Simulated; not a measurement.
# Charge state 0 of V_O (site 2) in HfO2 (P2_1/c)

Aim: the structure, spin and electronic states of V_O (site 2) in HfO2 (P2_1/c) with charge 0. The model is a cell of 96 host atoms with 1 O taken out.

Main program and level: unnamed code; plane-wave PAW DFT, r2SCAN and PBEsol; relaxation and single points of a defect supercell.

This is a report of a sequence of runs, with most program output left out.

## (1) Set-up

The cell holds 95 atoms: 32 Hf and 63 O. Cell: a = 10.229 Å, b = 10.363 Å, c = 10.593 Å, α = 90.0°, β = 99.5°, γ = 90.0°. It derives from HfO2 (space group P2_1/c). Nearest the centre at fractional (0.724, 0.371, 0.489): Hf49 at 2.14 Å, Hf50 at 2.16 Å, Hf87 at 2.24 Å, Hf62 at 2.25 Å, O69 at 2.53 Å, O66 at 2.57 Å, O55 at 2.65 Å, O67 at 2.65 Å.

Known beforehand: the electronic dielectric constant, principal values (4.68, 5.06, 5.10), and the static one, principal values (15.30, 19.46, 21.76), computed on the host (DFPT, PBEsol, on the r2SCAN cell), and a cell off the functional's own equilibrium shifts the ionic part.

The cell's shortest repeat is 10.2 Å.

## (2) Geometry, r2SCAN

Each atom starts 0.05 Å or so off its site in a random direction. Forces are taken at one point at (¼, ¼, ¼).

File q0.relax/input.yaml:

```yaml
crystal:
  lattice:
    - [10.22945049, 0.0, 0.00878192]
    - [0.0, 10.36262867, 0.0]
    - [-1.7504376, 0.0, 10.44767514]
  atoms:
    - { symbol: Hf, position: [0.13808867, 0.22908642, 0.35413071] }
    - { symbol: Hf, position: [0.36191133, 0.47908642, 0.39586929] }
    - { symbol: Hf, position: [0.36191133, 0.27091358, 0.14586929] }
[... 1 atom line left out ...]
    - { symbol: O, position: [0.22399849, 0.37118579, 0.48921096] }
[... 4 atom lines left out ...]
    - { symbol: O, position: [0.46502867, 0.41673768, 0.07786839] }
    - { symbol: O, position: [0.46502867, 0.33326232, 0.32786839] }
    - { symbol: O, position: [0.03497133, 0.08326232, 0.42213161] }
[... 2 atom lines left out ...]
    - { symbol: Hf, position: [0.36191133, 0.27091358, 0.64586929] }
[... 3 atom lines left out ...]
    - { symbol: O, position: [0.27600151, 0.12881421, 0.51078904] }
[... 1 atom line left out ...]
    - { symbol: O, position: [0.03497133, 0.16673768, 0.67213161] }
    - { symbol: O, position: [0.46502867, 0.41673768, 0.57786839] }
    - { symbol: O, position: [0.46502867, 0.33326232, 0.82786839] }
[... 12 atom lines left out ...]
    - { symbol: O, position: [0.03497133, 0.58326232, 0.42213161] }
[... 3 atom lines left out ...]
    - { symbol: Hf, position: [0.13808867, 0.52091358, 0.60413071] }
[... 4 atom lines left out ...]
    - { symbol: O, position: [0.03497133, 0.66673768, 0.67213161] }
[... 3 atom lines left out ...]
    - { symbol: Hf, position: [0.63808867, 0.22908642, 0.35413071] }
    - { symbol: Hf, position: [0.86191133, 0.47908642, 0.39586929] }
    - { symbol: Hf, position: [0.86191133, 0.27091358, 0.14586929] }
[... 1 atom line left out ...]
    - { symbol: O, position: [0.77600151, 0.12118579, 0.26078904] }
[... 1 atom line left out ...]
    - { symbol: O, position: [0.72399849, 0.37881421, 0.23921096] }
    - { symbol: O, position: [0.53497133, 0.16673768, 0.17213161] }
[... 1 atom line left out ...]
    - { symbol: O, position: [0.96502867, 0.33326232, 0.32786839] }
    - { symbol: O, position: [0.53497133, 0.08326232, 0.42213161] }
    - { symbol: Hf, position: [0.63808867, 0.22908642, 0.85413071] }
    - { symbol: Hf, position: [0.86191133, 0.47908642, 0.89586929] }
    - { symbol: Hf, position: [0.86191133, 0.27091358, 0.64586929] }
    - { symbol: Hf, position: [0.63808867, 0.02091358, 0.60413071] }
[... 1 atom line left out ...]
    - { symbol: O, position: [0.77600151, 0.12118579, 0.76078904] }
    - { symbol: O, position: [0.77600151, 0.12881421, 0.51078904] }
    - { symbol: O, position: [0.72399849, 0.37881421, 0.73921096] }
    - { symbol: O, position: [0.53497133, 0.16673768, 0.67213161] }
    - { symbol: O, position: [0.96502867, 0.41673768, 0.57786839] }
    - { symbol: O, position: [0.96502867, 0.33326232, 0.82786839] }
[... 1 atom line left out ...]
    - { symbol: Hf, position: [0.63808867, 0.72908642, 0.35413071] }
    - { symbol: Hf, position: [0.86191133, 0.97908642, 0.39586929] }
[... 1 atom line left out ...]
    - { symbol: Hf, position: [0.63808867, 0.52091358, 0.10413071] }
    - { symbol: O, position: [0.72399849, 0.87118579, 0.48921096] }
    - { symbol: O, position: [0.77600151, 0.62118579, 0.26078904] }
[... 2 atom lines left out ...]
    - { symbol: O, position: [0.53497133, 0.66673768, 0.17213161] }
[... 2 atom lines left out ...]
    - { symbol: O, position: [0.53497133, 0.58326232, 0.42213161] }
[... 2 atom lines left out ...]
    - { symbol: Hf, position: [0.86191133, 0.77091358, 0.64586929] }
    - { symbol: Hf, position: [0.63808867, 0.52091358, 0.60413071] }
[... 1 atom line left out ...]
    - { symbol: O, position: [0.77600151, 0.62118579, 0.76078904] }
    - { symbol: O, position: [0.77600151, 0.62881421, 0.51078904] }
[... 1 atom line left out ...]
    - { symbol: O, position: [0.53497133, 0.66673768, 0.67213161] }
[... 2 atom lines left out ...]
    - { symbol: O, position: [0.53497133, 0.58326232, 0.92213161] }
  host:
    repeats: [2, 2, 2]
    atoms:
      - { symbol: Hf, position: [0.27617734, 0.45817284, 0.70826142] }
      - { symbol: Hf, position: [0.72382266, 0.95817284, 0.79173858] }
      # ... 10 more atoms of the perfect host
basis:
  ecutwfc: 500
  xc_grid: 2
hamiltonian:
  xc: r2scan
  pseudopotentials: { kind: paw, paw: { folder: soft_1 } }
kpoints:
  mp_grid: { grid: [1, 1, 1], shift: [0.25, 0.25, 0.25] }
scf:
  occupations: { method: fixed }
  max_iter: 100
output:
  forces: true
  charged_corrections:
    epsilon: [[5.04, 0.0, 0.14], [0.0, 5.06, 0.0], [0.14, 0.0, 4.74]]
    static_epsilon: [[21.35, 0.0, 1.58], [0.0, 19.46, 0.0], [1.58, 0.0, 15.71]]
    defect_position: [0.723998, 0.371186, 0.489211]
relax:
  f_tol: 0.02
  max_steps: 80
  random_displacement: { amplitude: 0.05, seed: 2392 }
checkpoint:
  write: "../q0.relax.run"
  compress: false
  write_wavefunctions: true
  write_every: 100000
```

Run with:

```bash
> dft run input.yaml --threads 32 --pin off --max-ram 56524MiB --backend cuda --events-out ev --progress --plain --runs-dir out --max-vram 78GiB
```

The job ended after 9.7 s (1 × NVIDIA GB200 with 32 threads of Arm Neoverse V2, shared host; peak memory 2.6 GiB).

The steps of the relaxation:

| step | energy less that of the first step (eV) | largest force component (eV/Å) |
| --- | --- | --- |
| 1 | 0.0000 | 1.9634 |
| 2 | -1.1865 | 1.1271 |
| 3 | -1.9874 | 0.1961 |
| 4 | -2.0007 | 0.1873 |
| 5 | -2.0063 | 0.0314 |
| 6 | -2.0067 | 0.0130 |

The atoms that moved most (Å, from the sites as typed, ahead of the random displacement, the mean shift of all atoms taken out):

```csv
atom,dx,dy,dz,length
O66,-0.027,0.051,-0.009,0.058
O67,0.005,-0.009,-0.050,0.051
O55,-0.008,0.002,0.031,0.032
O22,0.017,-0.017,-0.010,0.026
Hf50,-0.014,-0.017,-0.003,0.022
O69,-0.020,0.003,-0.003,0.021
O90,-0.005,-0.017,-0.001,0.018
O36,0.000,0.008,0.016,0.018
```

The largest force component ends at 0.0130 eV/Å, within the tolerance of 0.02 eV/Å. The energy fell by 2.01 eV, counted from the randomly displaced start.

Neighbours of the ideal centre at the end:

```
atom  distance (Å)
Hf49         2.128
Hf50         2.145
Hf62         2.241
Hf87         2.249
 O66         2.513
 O69         2.518
 O67         2.602
 O55         2.614
```

## (3) Single point on the relaxed structure

Defect states can disperse in a cell of this size, so the energy is taken again at a 2×2×2 shifted mesh, on the relaxed structure. This run also reports how far each state near the gap is spread.

The sampling is now a 2×2×2 shifted mesh.

File q0.point/input.yaml:

```yaml
crystal:
  checkpoint: "../q0.relax.run"
  host: checkpoint
basis:
  ecutwfc: 500
  xc_grid: 2
hamiltonian:
  xc: r2scan
  pseudopotentials: { kind: paw, paw: { folder: soft_1 } }
kpoints:
  mp_grid: { grid: [2, 2, 2], shift: [0.5, 0.5, 0.5] }
scf:
  occupations: { method: fermi_dirac, width: 0.01 }
  max_iter: 100
output:
  forces: true
  eigenvalues: true
  charged_corrections:
    epsilon: [[5.04, 0.0, 0.14], [0.0, 5.06, 0.0], [0.14, 0.0, 4.74]]
    static_epsilon: [[21.35, 0.0, 1.58], [0.0, 19.46, 0.0], [1.58, 0.0, 15.71]]
    defect_position: [0.723998, 0.371186, 0.489211]
  eigenstates: { localisation: true }
  populations: true
  band_densities: [{ bands: [v1, v1] }, { bands: [c1, c1] }]
  write_density: true
  write_potential: true
  volumetric_format: npy
  elf: true
checkpoint:
  read: "../q0.relax.run"
  write: "../q0.point.run"
  compress: false
  write_wavefunctions: false
  write_every: 100000
```

Wall time 6.3 s (1 × NVIDIA GB200 with 32 threads); peak memory 3.8 GiB.

Under r2SCAN at a 2×2×2 shifted mesh the largest force component on this structure is 0.01 eV/Å.

States next to the filling edge at the first k-point, on the run's own zero (eigenstates.tsv). The participation number counts the atoms that a state is spread over, of 95; bands count from 0.

```csv
spin,band,energy (eV),occupation,participation,largest share on,share
both,599,12.059,2.00,44.9,O11,0.04
both,600,12.123,2.00,61.7,O71,0.03
both,601,12.182,2.00,42.4,O21,0.03
both,602,12.379,2.00,36.4,O36,0.04
both,603,12.410,2.00,39.1,O59,0.04
both,604,15.051,2.00,8.8,Hf50,0.20
both,605,17.142,0.00,24.5,Hf49,0.12
both,606,17.287,0.00,53.6,Hf87,0.05
both,607,17.416,0.00,49.8,Hf49,0.07
both,608,17.479,0.00,65.2,Hf40,0.03
both,609,17.619,0.00,57.8,Hf60,0.04
```

Under r2SCAN at the first k-point of a 2×2×2 shifted mesh, the highest filled state is spread over 9 of 95 atoms, and the lowest empty one, 2.09 eV above it, is spread over 25 of 95 atoms.

## (4) Single point on the relaxed structure, PBEsol

PBEsol on the same structure is run to see how far the result rests on the functional, though not on the errors that semilocal functionals share; the sampling changes too, to one point at (¼, ¼, ¼), so differences hold both changes.

The sampling is now one point at (¼, ¼, ¼).

File q0.pbesol/input.yaml:

```yaml
crystal:
  checkpoint: "../q0.relax.run"
  host: checkpoint
basis:
  ecutwfc: 420
  xc_grid: 2
hamiltonian:
  xc: pbesol
  pseudopotentials: { kind: paw, paw: { folder: soft_1 }, xc_functional: pbe }
kpoints:
  mp_grid: { grid: [1, 1, 1], shift: [0.25, 0.25, 0.25] }
scf:
  occupations: { method: fermi_dirac, width: 0.01 }
  max_iter: 100
output:
  forces: true
  eigenvalues: true
  charged_corrections:
    epsilon: [[5.04, 0.0, 0.14], [0.0, 5.06, 0.0], [0.14, 0.0, 4.74]]
    static_epsilon: [[21.35, 0.0, 1.58], [0.0, 19.46, 0.0], [1.58, 0.0, 15.71]]
    defect_position: [0.723998, 0.371186, 0.489211]
checkpoint:
  write: "../q0.pbesol.run"
  compress: false
  write_wavefunctions: false
  write_every: 100000
```

Elapsed: 2.8 s, on 1 × NVIDIA GB200 with 32 threads; peak memory 1.4 GiB; 5.6 s of CPU time.

Under PBEsol at one point at (¼, ¼, ¼) the largest force component on this structure is 0.10 eV/Å. Filled and empty levels lie 1.70 eV apart, against 2.09 eV under r2SCAN at the same k-points.

## (5) What came out

- charge: 0
- total moment: none, the run has no spin polarisation
- energy gained in the first finished relaxation of this state as set up: 2.01 eV, from the randomly displaced start
- largest displacement from the ideal sites (r2SCAN): 0.06 Å
- atoms nearest to the centre (r2SCAN): Hf 2.13, Hf 2.14, Hf 2.24, Hf 2.25, O 2.51, O 2.52 Å
- highest filled state at the first k-point: spread over 9 of 95 atoms
- lowest empty state at the first k-point: 2.09 eV above it, spread over 25 of 95 atoms

**Reading.** At charge 0 the cell relaxes by 2.01 eV from its start (a figure that depends in part on that start) in its first finished relaxation; after the last one (r2SCAN) atoms stand up to 0.06 Å from the ideal sites; at the first k-point the highest filled state is spread over 9 of 95 atoms and the lowest empty one lies 2.09 eV above it. place-levels (r2SCAN) holds charge 0 at 0 μB, and puts (+1/0) at 2.93 eV and (0/−1) at 4.46 eV above the valence top, with a gap of 4.60 eV. The energy fell by 2.007 eV from the randomly displaced start; against the sites as typed, O66 ends farthest off, by 0.06 Å, once the mean shift is taken out. What this leaves open: r2SCAN makes the gap too small and tends to spread out bound carriers; spin–orbit coupling, which can matter with heavy atoms, is left out.

[Logs are printed without paths, hosts, clocks, repeated set-up lines and the standing remarks that a program may print on its own settings, such as how far it seeks lower states.]

[Hosts, paths, dates, database ids (printed as entryN), source tags and the programs' standing remarks are cut or masked in the printed files.]

[A defect's name tells the site on which it was built; relaxed atoms can leave that site.]

[For some hosts the program warned that the k-mesh of the response run may be too coarse for force constants and the static dielectric constant; such warnings are not shown here.]
